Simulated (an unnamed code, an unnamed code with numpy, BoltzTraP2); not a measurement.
# Band extrema and thermoelectric coefficients of BeSe, part 2 of 2

Wanted: the gap, valleys, effective masses and constant-relaxation-time transport of BeSe.

unnamed code; DFT LDA, scalar-relativistic, plane waves, PAW.

So far, gap on the ground-state mesh (eV): step 2 (a first look on a coarse mesh) 2.38; step 3 (relaxing cell and atoms, k-mesh 10×10×10, smearing width 0.02 eV) 2.40. The relaxed cell has a = 5.081 Å (conventional setting).

The database entry behind the starting cell differs from later determinations by our own check (about 1.3 % short), so it need not match the best structure at ambient conditions.

## Step 6: Curvature at the band edges

Central differences along 13 directions give the curvature at each extremum. Two step lengths are used, which the caption names.

input.yaml

```yaml
crystal:
  lattice:
    - [0.0, 2.5407322963, 2.5407322963]
    - [2.5407322963, 0.0, 2.5407322963]
    - [2.5407322963, 2.5407322963, 0.0]
  atoms:
    - { symbol: Be, position: [0.0, 0.0, 0.0] }
    - { symbol: Se, position: [0.75, 0.75, 0.75] }
kpoints:
  mp_grid: { grid: [10, 10, 10] }
hamiltonian:
  xc: lda
scf:
  occupations: { method: gaussian, width: 0.01 }
  n_extra_bands: 8
output:
  eigenvalues: true
  eigenstates:
    kpoints:
      - [0.0, -0.5, -0.5]
      - [0.0, -0.496765039, -0.496765039]
      - [0.003234961, -0.5, -0.496765039]
      - [0.003234961, -0.496765039, -0.5]
      - [0.002287463, -0.497712537, -0.495425075]
      - [-0.002287463, -0.497712537, -0.5]
      - [0.002287463, -0.495425075, -0.497712537]
      - [-0.002287463, -0.5, -0.497712537]
      [... 98 more points cut here ...]
checkpoint:
  read: start.run
  write: ck
  compress: false
  write_wavefunctions: false
  write_every: 100000
```

Run with:

```console
$ dft run input.yaml --threads 2 --pin off --max-ram 5120MiB --backend cpu --events-out ev --progress --plain --runs-dir out
```

Numbers of over 12 decimals in the logs are rounded to 6 here.

The program printed:

```text
[...]
Crystal: 2 atoms, lattice volume = 32.802 Å³
Basis set: ecut = 420 eV, 645 PW (Γ)
Bands: 17, of which v1, the nominal top of the filled ones, is band 9 counted from 1 (8 counted from 0)
Symmetry: 24 space group operations
[...]
k-points: 47 of 1000 (time reversal used)
[...]
SCF iter   2: F=-5473.136450 eV  HF=-5473.136450 eV  |F-HF|=2.55e-11  |Δ(HF+E_count)|=   2.19e-8  Δρ=1.04e-7  dr2=2.28e-12  ethr=1.00e-12  ⟨swp⟩=4.1  Hψ=2358  notcnv=0
SCF 1 converged in 2 iterations: F = -5473.136450 eV  dr2 = 2.28e-12
[...]
SCF converged after 2 iterations
Free energy (F): -5473.136450 eV
[...]
Internal energy: -5473.136450 eV  (E = F + TS)
E sigma→0 (E₀):  -5473.136450 eV
Fermi energy:    8.417992 eV
[...]
--- Band table (eV; the first three rows and the last of 47) ---
  k-point 0: bands = [... 5 lower, -6.8630, 7.2169, 7.2169, 7.2169, 11.6514, 12.1687, 12.1687, 12.1687, ... 4 higher]
  k-point 1: bands = [... 5 lower, -6.7593, 6.2584, 7.0663, 7.0663, 11.7767, 12.4158, 12.4158, 13.0276, ... 4 higher]
  k-point 2: bands = [... 5 lower, -6.4652, 4.5230, 6.7310, 6.7310, 11.7455, 12.9101, 12.9101, 14.8174, ... 4 higher]
  k-point 46: bands = [... 5 lower, -4.9188, 2.5409, 3.3873, 3.7732, 12.4346, 13.7646, 15.2929, 16.2494, ... 4 higher]
```

Run time: 2.8 s. Hardware: 2 threads of Arm Neoverse V2, shared host; peak memory 0.29 GiB; 5.3 s of CPU time.

This step gave:

```yaml
gap: 2.402 eV
least_direct_gap_at_the_extrema: 4.434 eV
```

Principal masses from central differences at 0.008 and 0.03 1/Å; none where several bands meet, where no mass tensor could be fitted or where the gap at the point is too small for a parabola. Band extrema:

```csv
band,point,k1,k2,k3,valleys in the zone,degeneracy,E - E_VBM (eV),direct gap there (eV),m1 (m_e),m2 (m_e),m3 (m_e),DOS mass of one valley (m_e),conductivity mass (m_e),non-parabolicity (1/eV)
conduction,X,0,-0.5,-0.5,3,1,2.402,5.199,0.258,0.258,0.833,0.381,0.335,-
valence,Γ,0,0,0,1,3,0,4.434,-,-,-,-,-,-
```

Cartesian directions of the cell. Directional masses, by row:

```csv
band,point,branch from the edge,offset from the edge (eV),m along 100 (m_e),m along 010 (m_e),m along 001 (m_e),m along 110 (m_e),m along 101 (m_e),m along 011 (m_e),m along 111 (m_e)
conduction,X,1,0,0.834,0.258,0.258,0.393,0.393,0.258,0.335
valence,Γ,1,0,0.447,0.447,0.447,3.56,3.56,3.56,1.07
valence,Γ,2,0,0.447,0.447,0.447,0.446,0.446,0.446,1.07
valence,Γ,3,0,0.242,0.242,0.242,0.163,0.163,0.163,0.147
```

Band alignment, in eV, zero at the valence-band maximum:

```csv
,energy (eV)
conduction X,2.40
valence Γ,0.00
valence Γ,0.00
valence Γ,0.00
```

The refined gap is 2.402 eV, within a few meV of the value on the ground-state mesh. The valence top is threefold here, which spin–orbit coupling would split.

## Step 7: Boltzmann transport at constant relaxation time

Boltzmann transport with one relaxation time: doping only moves the chemical potential, and τ drops out of the Seebeck and Hall coefficients.

This step: DFT LDA, scalar-relativistic, plane waves, PAW (unnamed code with numpy post-processing).

This step gave:

- hole density-of-states mass at 300 K: 1.64 m_e, all valleys
- electron density-of-states mass at 300 K: 0.805 m_e, all valleys; rough where light
- gap used: 2.402 eV

Rigid bands, constant relaxation time; rows that the mesh does not resolve are left out; x, y and z agree. Transport, by row, the first 40 of 48 rows:

```csv
T (K),"doping (cm^-3, + holes)",mu - E_VBM (eV),S x (uV/K),sigma/tau x (1/(Ω m s)),kappa_e/tau x (W/(m K s)),S² sigma/tau x (W/(m K² s)),"R_H, B along z (cm³/C)",Lorenz number (1e-8 V²/K²),conductivity mass (m_e),minority/majority carriers,mean S with tau ~ 1/DOS (uV/K)
300,-1.00e21,2.817,-25.4,6.87e19,4.97e14,4.44e10,-0.00546,2.41,0.41,2.50e-49,-11.3
300,-3.00e20,2.596,-54.8,2.28e19,1.58e14,6.83e10,-0.0188,2.31,0.371,4.40e-45,-32.6
300,-1.00e20,2.493,-102.8,7.93e18,5.12e13,8.38e10,-0.0567,2.15,0.355,7.10e-43,-70.7
300,-3.00e19,2.43,-181.6,2.44e18,1.45e13,8.05e10,-0.19,1.98,0.346,2.60e-41,-140.1
300,-1.00e19,2.392,-267.7,8.20e17,4.67e12,5.88e10,-0.571,1.9,0.343,3.50e-40,-222.4
300,-3.00e18,2.357,-368.3,2.47e17,1.38e12,3.35e10,-1.9,1.86,0.342,4.40e-39,-321.4
300,-1.00e18,2.328,-462.1,8.24e16,4.58e11,1.76e10,-5.7,1.85,0.342,4.10e-38,-414.7
300,-1.00e17,2.268,-660.1,8.24e15,4.57e10,3.59e9,-57,1.85,0.342,4.20e-36,-612.5
300,1.00e17,0.162,773.9,5.69e15,2.96e10,3.41e9,55.4,1.73,0.495,4.20e-36,715.9
300,1.00e18,0.1023,575.5,5.69e16,2.96e11,1.89e10,5.53,1.73,0.495,4.20e-38,517.9
300,3.00e18,0.0736,481.1,1.71e17,8.88e11,3.95e10,1.84,1.73,0.495,4.60e-39,424.1
300,1.00e19,0.0415,378.1,5.70e17,2.96e12,8.15e10,0.55,1.73,0.494,4.00e-40,323.3
300,3.00e19,0.0104,285.2,1.71e18,8.94e12,1.39e11,0.181,1.74,0.493,4.00e-41,236.4
300,1.00e20,-0.03,186.6,5.71e18,3.07e13,1.99e11,0.0528,1.79,0.494,2.50e-42,151.5
300,3.00e20,-0.0841,105.8,1.67e19,1.01e14,1.86e11,0.0168,2.03,0.507,1.00e-43,79.6
300,1.00e21,-0.1971,51.1,5.08e19,3.54e14,1.33e11,0.00482,2.32,0.554,3.90e-46,31.2
600,-1.00e21,2.811,-50.9,6.81e19,9.54e14,1.77e11,-0.00544,2.33,0.414,4.10e-25,-24.5
600,-3.00e20,2.584,-102.3,2.24e19,2.86e14,2.35e11,-0.0188,2.13,0.377,1.10e-22,-66.9
600,-1.00e20,2.469,-172.9,7.74e18,9.19e13,2.31e11,-0.0567,1.98,0.364,3.10e-21,-129.5
600,-3.00e19,2.384,-266.1,2.36e18,2.68e13,1.67e11,-0.189,1.89,0.358,5.30e-20,-218.2
600,-1.00e19,2.32,-357.5,7.90e17,8.84e12,1.01e11,-0.568,1.86,0.356,5.40e-19,-308.1
600,-3.00e18,2.256,-460.1,2.38e17,2.64e12,5.03e10,-1.9,1.85,0.356,6.30e-18,-410.1
600,-1.00e18,2.198,-554.4,7.92e16,8.80e11,2.44e10,-5.69,1.85,0.356,5.70e-17,-504.2
600,-1.00e17,2.079,-752.7,7.92e15,8.79e10,4.49e9,-56.9,1.85,0.356,5.80e-15,-702.4
600,1.00e17,0.3833,854.8,5.47e15,5.62e10,4.00e9,51.5,1.71,0.515,5.80e-15,810.8
600,1.00e18,0.2642,656.4,5.47e16,5.63e11,2.36e10,5.15,1.71,0.515,5.80e-17,612.5
600,3.00e18,0.2072,561.8,1.64e17,1.69e12,5.18e10,1.71,1.72,0.515,6.40e-18,517.9
600,1.00e19,0.1442,458.3,5.46e17,5.64e12,1.15e11,0.514,1.72,0.516,5.70e-19,414.8
600,3.00e19,0.0855,364.3,1.64e18,1.70e13,2.17e11,0.171,1.73,0.517,6.00e-20,321.6
600,1.00e20,0.0163,262.8,5.42e18,5.77e13,3.74e11,0.0508,1.77,0.52,4.80e-21,222.6
600,3.00e20,-0.0599,175.2,1.59e19,1.80e14,4.89e11,0.0166,1.89,0.53,3.60e-22,138.2
600,1.00e21,-0.1865,96.4,5.00e19,6.34e14,4.64e11,0.00485,2.11,0.564,9.40e-24,65
900,-1.00e21,2.8,-75.6,6.73e19,1.36e15,3.85e11,-0.0054,2.25,0.419,6.60e-17,-39.4
900,-3.00e20,2.563,-141,2.19e19,4.00e14,4.36e11,-0.0187,2.03,0.385,4.60e-15,-97.4
900,-1.00e20,2.43,-220.8,7.53e18,1.30e14,3.67e11,-0.0564,1.91,0.374,7.80e-14,-172.1
900,-3.00e19,2.318,-318.6,2.29e18,3.83e13,2.32e11,-0.188,1.86,0.37,1.10e-12,-267.4
900,-1.00e19,2.228,-411.4,7.65e17,1.27e13,1.29e11,-0.566,1.85,0.368,1.10e-11,-359.4
900,-3.00e18,2.132,-514.5,2.30e17,3.81e12,6.08e10,-1.89,1.84,0.368,1.20e-10,-462.2
900,-1.00e18,2.047,-609,7.66e16,1.27e12,2.84e10,-5.66,1.84,0.368,1.10e-9,-556.6
900,-1.00e17,1.868,-807.4,7.66e15,1.27e11,5.00e9,-56.6,1.84,0.368,1.10e-7,-754.9
```

Mean of the diagonal. Seebeck coefficient against p-type doping:

```csv
p-type doping (cm^-3),300 K (μV/K),600 K (μV/K),900 K (μV/K)
1.0e17,774,855,905
1.0e18,576,656,707
3.0e18,481,562,612
1.0e19,378,458,508
3.0e19,285,364,414
1.0e20,187,263,312
3.0e20,106,175,222
1.0e21,51.1,96.4,134
```

Table of density of states by energy, zero at the valence-band maximum; read off at these points:

```csv
energy (eV),density of states (states/eV/cell)
-1.4,1.40
-1.2,1.33
-1.0,0.925
-0.8,0.664
-0.6,0.506
-0.4,0.379
-0.2,0.254
0.0,0.013
0.2,0
0.4,0
0.6,0
0.8,0
1.0,0
1.2,0
1.4,0
1.6,0
1.8,0
2.0,0
2.2,0
2.4,0.00400
2.6,0.09
2.8,0.125
3.0,0.197
3.2,0.228
3.4,0.307
3.6,0.358
3.8,0.453
```

Settings: bands on 22×22×22 points, 2036 star functions (5 a point), sums on 120×120×120; no shift of the gap.

The thermal density-of-states mass of electrons, 0.81 mₑ, agrees with 0.79 mₑ from the curvature and the valley count.

## Step 8: BoltzTraP2

BoltzTraP2 reads the same dense bands, as an independent check.

This step: DFT LDA, scalar-relativistic, plane waves, PAW; rigid bands, constant relaxation time (BoltzTraP2 26.3.1).

Run with:

```console
$ btp2 -vv -n 2 interpolate -m 10 -e -0.11 -E 0.11 boltztrap.boltztrap
$ btp2 -vv -n 2 integrate interpolation.bt2 300:801:250
```

The program printed:

```text
[... loader messages cut ...]
INFO    │ successfully loaded a VASP calculation
INFO    │ Fermi energy: 0.309355
INFO    │ Number of independent second-order linear response tensors: 1
INFO    │ Nvalence (before BANDANA) = 18.0
INFO    │ BANDANA output
INFO    │ 6 0.046374 0.265217 True
INFO    │ 7 0.105146 0.265217 True
INFO    │ 8 0.137023 0.265217 True
INFO    │ 9 0.353493 0.486070 True
INFO    │ 10 0.417589 0.576848 True
INFO    │ Nvalence (after BANDANA chops off low and high lying bands) = 6.0
INFO    │ there are 328 irreducible k points in the input
INFO    │ 3280 irreducible k points have been requested
INFO    │ 48 unique rotations
INFO    │ 157440 total k points in the sphere
INFO    │ 3718 irreducible k points have been generated
INFO    │ the interpolation took 1.69 s
INFO    │ about to save the results to <dir>
INFO    │ saving the results took 0.183 s
INFO    │ successfully loaded a BT2 calculation
INFO    │ Fermi energy: 0.309355
INFO    │ sucessfully loaded interpolation.bt2
INFO    │ rebuilding the bands took 2.12 s
INFO    │ computing the DOS took 1.09 s
INFO    │ smoothing the DOS took 0.000658 s
INFO    │ Temperatures: [300. 550. 800.]
INFO    │ Fermi level from DFT: 0.309355
INFO    │ Refined Fermi level: 0.309315
INFO    │ Intrinsic chemical potential for each T: [0.30931483 0.30931483 0.30931483]
INFO    │ Chemical potentials: [0.06996046 0.07043537 0.07091028 ... 0.55389321 0.55436812 0.55484303]
INFO    │ computing the FD moments took 0.354 s
INFO    │ trace output file: interpolation.trace
INFO    │ conductivity/seebeck output file: interpolation.condtens
INFO    │ Hall coefficient output file: interpolation.halltens
INFO    │ JSON output file: interpolation.btj
```

The job ended after 8.9 s (2 threads; peak memory 0.89 GiB).

Resolved: 1.6 or more steps of the interpolation mesh to the thermal or Fermi wavevector, and some 400 points in the thermal shell; interpolated between the rows of .condtens and .halltens to the stated doping; x, y and z agree. Transport, by row:

```csv
T (K),"doping (cm^-3, + holes)",mu - E_VBM (eV),S x (uV/K),sigma/tau x (1/(Ω m s)),kappa_e/tau x (W/(m K s)),"R_H xyz, B along z (cm³/C)",resolved by the mesh
300,-1.00e21,2.817,-26,6.87e19,4.94e14,-0.00545,yes
300,-3.00e20,2.595,-53.7,2.28e19,1.57e14,-0.0187,yes
300,-1.00e20,2.492,-104.4,7.92e18,5.14e13,-0.0568,no
300,-3.00e19,2.429,-182,2.41e18,1.46e13,-0.193,no
300,-1.00e19,2.391,-266.8,8.11e17,4.74e12,-0.579,yes
300,-1.00e18,2.327,-460.1,8.18e16,4.68e11,-5.76,yes
300,1.00e18,0.102,576.2,5.66e16,2.93e11,5.6,yes
300,1.00e19,0.0411,378.8,5.68e17,2.94e12,0.554,yes
300,3.00e19,0.0099,286,1.71e18,8.83e12,0.182,yes
300,1.00e20,-0.0304,187,5.72e18,3.02e13,0.0523,no
300,3.00e20,-0.0842,104.8,1.65e19,1.01e14,0.0167,yes
300,1.00e21,-0.1973,52.7,5.07e19,3.51e14,0.00491,yes
550,-1.00e21,2.812,-46.9,6.81e19,8.82e14,-0.00545,yes
550,-3.00e20,2.586,-94.3,2.25e19,2.66e14,-0.0188,yes
550,-1.00e20,2.473,-163.6,7.78e18,8.48e13,-0.0566,yes
550,-3.00e19,2.392,-255.6,2.36e18,2.48e13,-0.19,yes
550,-1.00e19,2.333,-346.4,7.92e17,8.17e12,-0.571,yes
550,-1.00e18,2.22,-542.9,7.94e16,8.13e11,-5.72,yes
550,1.00e18,0.2353,646.1,5.49e16,5.14e11,5.19,yes
550,1.00e19,0.1252,448,5.48e17,5.17e12,0.518,yes
550,3.00e19,0.0711,354,1.64e18,1.56e13,0.172,yes
550,1.00e20,0.0069,252.7,5.44e18,5.32e13,0.051,yes
550,3.00e20,-0.0652,165.8,1.59e19,1.68e14,0.0167,yes
550,1.00e21,-0.189,90,5.00e19,5.89e14,0.00487,yes
800,-1.00e21,2.804,-67.7,6.75e19,1.23e15,-0.00542,yes
800,-3.00e20,2.571,-128.5,2.21e19,3.63e14,-0.0187,yes
800,-1.00e20,2.443,-206.4,7.60e18,1.17e14,-0.0565,yes
800,-3.00e19,2.341,-303.2,2.31e18,3.44e13,-0.189,yes
800,-1.00e19,2.259,-395.7,7.72e17,1.14e13,-0.568,yes
800,-1.00e18,2.098,-593.1,7.73e16,1.13e12,-5.68,yes
800,1.00e18,0.3836,692,5.28e16,7.29e11,5.06,yes
800,1.00e19,0.2241,493.9,5.27e17,7.33e12,0.506,yes
800,3.00e19,0.1467,399.7,1.58e18,2.21e13,0.168,yes
800,1.00e20,0.0577,297.8,5.23e18,7.44e13,0.0502,yes
800,3.00e20,-0.035,208.3,1.54e19,2.29e14,0.0166,yes
800,1.00e21,-0.1748,122.4,4.90e19,7.93e14,0.00488,yes
```

Where its mesh resolves the carriers it lies within 2 µV/K of the own sums, in the mean over directions.

## Step 9: Summary of results

- gap: 2.402 eV, indirect
- valence-band maximum: Γ
- conduction-band minimum: X
- electron masses (mₑ): 0.258, 0.258, 0.833
- electron valleys: 3
- hole masses along [100], from the top branch down (mₑ): 0.447, 0.447, 0.242
- hole masses along [111], from the top branch down (mₑ): 1.07, 1.07, 0.147
- Seebeck coefficient at 300 K, n-type 1e19 cm⁻³ (x, y, z): -268, -268, -268 µV/K
- Seebeck coefficient at 300 K, p-type 1e19 cm⁻³ (x, y, z): 378, 378, 378 µV/K

BeSe has an indirect gap of 2.40 eV at this level, from Γ to X, with conductivity masses of 0.34 mₑ (from the curvature) for electrons and 0.49 mₑ (thermal average) for holes. The conduction valley is strongly anisotropic: its heaviest mass is 3.2 times its lightest. The valence top is 3-fold degenerate, so holes have several branches whose masses depend on direction. Spin–orbit coupling, left out here, would split a branch off, which lowers the hole density of states and the p-type Seebeck coefficient. At 1e20 cm⁻³ and 300 K the power factor over τ is larger for holes, by a factor of 2.4; equal relaxation times are assumed, which favours heavy bands. BoltzTraP2 and the finer own interpolation differ by 1 µV/K in the median over 9 shared points, 2 at most. Between 1e17 and 1e18 cm⁻³ the Seebeck coefficient of holes falls by 198 µV/K, the (k/e) ln 10 = 198 µV/K a decade of a non-degenerate gas. Semilocal functionals usually give gaps that are too small, and light masses that are too light along with them. Spin–orbit coupling is left out, which can shift and split bands of the heavier elements.

[Launcher and loader lines and one remark on files are left out of these logs.]

[Logs are printed without paths, hosts, clocks, repeated set-up lines and the standing remarks that a program may print on its own settings, such as how far it seeks lower states.]

[Hosts, paths, dates, database ids (printed as entryN), source tags and the programs' standing remarks are cut or masked in the printed files.]
